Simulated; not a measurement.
# Collinear magnetic orders of VS2, part 2 of 2

Wanted: the moments of VS2 and the energy of each order that was tried.

Plane-wave spin-polarised DFT; first run at PBEsol with U = 1.92 eV on V d; each input names its own settings.

So far, largest site moment (μB): step 2 (run 1 (ferro +)) 1.13; step 3 (order 2, typed as antiferro q=(0,1/2,1/2) +−) 1.04.

### 4. Run 3 (antiferro q=(1/2,1/2,1/2) +−)

Level of this step: PBEsol with U = 1.92 eV on V d; plane-wave spin-polarised DFT, collinear, default PAW files, self-consistent single point.

A self-consistent run from these starting moments shows which magnetic state they lead to.

The shells start from the occupation matrices of the lowest run so far, in the hope that the orders share one orbital state.

This order needs a doubled cell of 6 atoms.

This run holds the same structure in another cell (a 6.425 → 12.849 Å, b 12.849 → 12.427 Å, α 14.7 → 15.1°, β 25.8 → 14.7°, γ 29.5 → 14.7°).

File input.yaml:

```yaml
crystal:
  lattice:
    - [3.2685498832, 1.8870981548, 12.2826842366]
    - [0.0, 1.8870981548, 12.2826842366]
    - [1.6342749416, -0.9435490775, 12.2826842366]
  atoms:
    - { symbol: V, position: [0.0, 0.0, 0.0], spin: 2.0 }
    - { symbol: V, position: [0.5, 0.0, 0.0], spin: -2.0 }
    - { symbol: S, position: [0.628046685, 0.74390663, 0.74390663] }
    - { symbol: S, position: [0.128046685, 0.74390663, 0.74390663] }
    - { symbol: S, position: [0.871953315, 0.25609337, 0.25609337] }
    - { symbol: S, position: [0.371953315, 0.25609337, 0.25609337] }
magnetization:
  spin_polarized: true
kpoints:
  mp_grid: { grid: [4, 8, 8] }
hamiltonian:
  xc: pbesol
  hubbard:
    occupation_matrices:
      a0_more:
        matrix:
          - [0.6579, 0.0, 0.0, 0.0, 0.0]
          - [0.0, 0.5274, 0.0, 0.0, 0.0402]
          - [0.0, 0.0, 0.5274, 0.0402, 0.0]
          - [0.0, 0.0, 0.0402, 0.4316, 0.0]
          - [0.0, 0.0402, 0.0, 0.0, 0.4316]
      a0_less:
        matrix:
          - [0.1202, 0.0, 0.0, 0.0, 0.0]
          - [0.0, 0.2958, 0.0, 0.0, -0.103]
          - [0.0, 0.0, 0.2958, -0.103, 0.0]
          - [0.0, 0.0, -0.103, 0.224, 0.0]
          - [0.0, -0.103, 0.0, 0.0, 0.224]
    sites:
      - { site: 0, l: d, u_eff: 1.92, starting_ns: [{ spin: up, occupation_matrix: a0_more }, { spin: down, occupation_matrix: a0_less }] }
      - { site: 1, l: d, u_eff: 1.92, starting_ns: [{ spin: up, occupation_matrix: a0_less }, { spin: down, occupation_matrix: a0_more }] }
scf:
  occupations: { method: fermi_dirac, width: 0.1 }
  lower_state_search: "off"
checkpoint:
  write: ground.run
  compress: false
  write_wavefunctions: false
  write_every: 100000
```

The run is started by

```bash
$ dft run input.yaml --threads 2 --pin off --max-ram 5120MiB --backend cpu --events-out ev --progress --plain --runs-dir out
```

Numbers of over 12 decimals in the logs are rounded to 6 here.

What it wrote:

```text
[...]
Crystal: 6 atoms, lattice volume = 113.641 Å³
Basis set: ecut = 420 eV, 2261 PW (Γ), FFT grids on a1−a3, a2−a3, a3
Bands: 33, of which v1, the nominal top of the filled ones, is band 25 counted from 1 (24 counted from 0)
Symmetry: 12 space group operations
[...]
k-points: 35 of 256
[...]
Starting moments: Σ|m| = 4 μB on 2 of 6 sites
[...]
Free energy (F): -9311.453300 eV
[...]
Internal energy: -9311.399432 eV  (E = F + TS)
E sigma→0 (E₀):  -9311.426366 eV
Entropy (-TS):   -0.053869 eV (-8.978 meV/atom)
Fermi energy:    7.690019 eV
[...]
--- Specified on-site occupations, and those of the state reported ---
  electrons in the specified blocks: 7.4714 specified, 7.4716 found
[...]
Occupation matrices written to <dir>
[key lines of the parts left out:]
SCF converged after 18 iterations
Magnetization: 0.0000 μB (25.0000 up, 25.0000 down)
```

The job ended after 5.8 s (2 threads of Arm Neoverse V2, shared host; peak memory 0.53 GiB; 11 s of CPU time).

Site moment by atom:

| atom | site moment (μB) |
| --- | --- |
| V1 | 1.13 |
| V2 | -1.13 |
| S3 | -0.12 |
| S4 | 0.12 |
| S5 | 0.12 |
| S6 | -0.12 |

The run ends antiferromagnetic, with moments up to 1.13 μB, 0.952 meV an atom above the first run in free energy.

### 5. Run 4 (antiferro q=(0,0,1/2) +−)

The shells start from the occupation matrices of the lowest run so far, in the hope that the orders share one orbital state.

This order needs a doubled cell of 6 atoms.

This run holds the same structure in another cell (a 12.849 → 6.425 Å, b 12.427 → 6.425 Å, c 12.427 → 12.849 Å, α 15.1 → 29.5°, β 14.7 → 29.5°, γ 14.7 → 29.5°).

input.yaml, the sections that differ from step 4:

```yaml
crystal:
  lattice:
    - [1.6342749416, 0.9435490774, 6.1413421183]
    - [-1.6342749416, 0.9435490774, 6.1413421183]
    - [0.0, -3.7741963098, 12.2826842366]
  atoms:
    - { symbol: V, position: [0.0, 0.0, 0.0], spin: 2.0 }
    - { symbol: V, position: [0.0, 0.0, 0.5], spin: -2.0 }
    - { symbol: S, position: [0.74390663, 0.74390663, 0.371953315] }
    - { symbol: S, position: [0.74390663, 0.74390663, 0.871953315] }
    - { symbol: S, position: [0.25609337, 0.25609337, 0.128046685] }
    - { symbol: S, position: [0.25609337, 0.25609337, 0.628046685] }
kpoints:
  mp_grid: { grid: [8, 8, 4] }
# magnetization, hamiltonian, scf, checkpoint: as in step 4
```

What it wrote:

```text
[...]
Crystal: 6 atoms, lattice volume = 113.641 Å³
Basis set: ecut = 420 eV, 2217 PW (Γ), FFT grids on a1−a2, a2, −a1−a2+a3
Bands: 33, of which v1, the nominal top of the filled ones, is band 25 counted from 1 (24 counted from 0)
Symmetry: 4 space group operations
[...]
k-points: 78 of 256
[...]
Starting moments: Σ|m| = 4 μB on 2 of 6 sites
[...]
Free energy (F): -9311.390686 eV
[...]
Internal energy: -9311.293941 eV  (E = F + TS)
E sigma→0 (E₀):  -9311.342313 eV
Entropy (-TS):   -0.096744 eV (-16.124 meV/atom)
Fermi energy:    7.550641 eV
[...]
--- Specified on-site occupations, and those of the state reported ---
  electrons in the specified blocks: 7.4714 specified, 7.4844 found
[...]
Occupation matrices written to <dir>
[key lines of the parts left out:]
SCF converged after 20 iterations
Magnetization: 0.0000 μB (25.0000 up, 25.0000 down)
```

Elapsed: 14 s, on 2 threads; peak memory 0.72 GiB.

The run ends antiferromagnetic, with moments up to 1.04 μB, 11.4 meV an atom above the first run in free energy.

### 6. Energies of the orders

Lowest of the starts tried; no proof of the ground state. Ranking, by row:

| typed order | final state | order kept | energy over the lowest (meV an atom) | energy (meV a magnetic atom) | largest moment (μB) | net moment (μB a cell) | atoms |
| --- | --- | --- | --- | --- | --- | --- | --- |
| ferro + | ferromagnetic | yes | 0 | 0 | 1.133 | 1.05 | 3 |
| antiferro q=(1/2,1/2,1/2) +- | antiferromagnetic | yes | 0.952 | 2.857 | 1.132 | 0 | 6 |
| antiferro q=(0,1/2,1/2) +- | antiferromagnetic | yes | 11.31 | 33.93 | 1.038 | 0 | 6 |
| antiferro q=(0,0,1/2) +- | antiferromagnetic | yes | 11.39 | 34.16 | 1.039 | 0 | 6 |

### 7. Check by the couplings

Couplings from a run on the lowest state (constrained moments), the nearest shells, then any above a tenth of the largest J:

```csv
pair,distance (Å),mean J (meV),range within the shell (meV)
V–V,3.27,9.87,0
V–V,5.66,0.868,0
V–V,6.42,0.338,0
V–V,6.54,0.536,0
V–V,7.21,0.0440,0
V–V,7.91,-0.0185,0
V–V,8.65,0.0656,0
V–V,9.17,-0.0117,0
```

With E = −Σ J e·e over ordered pairs, summed pair by pair out to 11.72 Å, the orders cost (meV a magnetic atom):

```csv
typed order,self-consistent,from the couplings
ferro +,0.0,0.0
"antiferro q=(1/2,1/2,1/2) +-",2.9,2.8
"antiferro q=(0,1/2,1/2) +-",33.9,89.2
"antiferro q=(0,0,1/2) +-",34.2,87.9
```

### 8. Outcome

```json
{"lowest state found": "ferromagnetic (typed ferro +)", "largest site moment in that state": "1.13 μB", "net moment a cell in that state": "1.05 μB", "next state": "antiferromagnetic, 2.86 meV a magnetic atom higher"}
```

In words: Of the runs that finished, the ferromagnetic state from the start «ferro +» lies lowest, with moments up to 1.13 μB, 2.9 meV a magnetic atom below the next, an antiferromagnetic state. The couplings rank the orders otherwise than the self-consistent runs; why was not tested.

Caveats: Only free energies at a smearing of 0.1 eV are compared; with states at the Fermi level the differences shift at zero width. Only 4 distinct collinear end states were compared; further patterns, canted and longer-period orders are not in the ranking. The cell is a computed entry of a database, at its computed volume; whether it is the phase that this substance takes at low temperature was not checked, so the results belong to this structure alone. This state has no gap, for one spin at least. Whether the real crystal is a metal was not checked: correlation or a distortion that this level or cell lacks can open a gap in such compounds, and a U can create order in a metal.

[Logs and program files are shortened in this print: banners, set-up blocks, solver, clock and traceback lines can be left out without a mark of their own.]

[Logs are printed without paths, hosts, clocks, repeated set-up lines and the standing remarks that a program may print on its own settings, such as how far it seeks lower states.]

[Hosts, paths, dates, database ids (printed as entryN), source tags and the programs' standing remarks are cut or masked in the printed files.]

[Where a cell is said to come from a database of computed structures, the database is the Materials Project.]
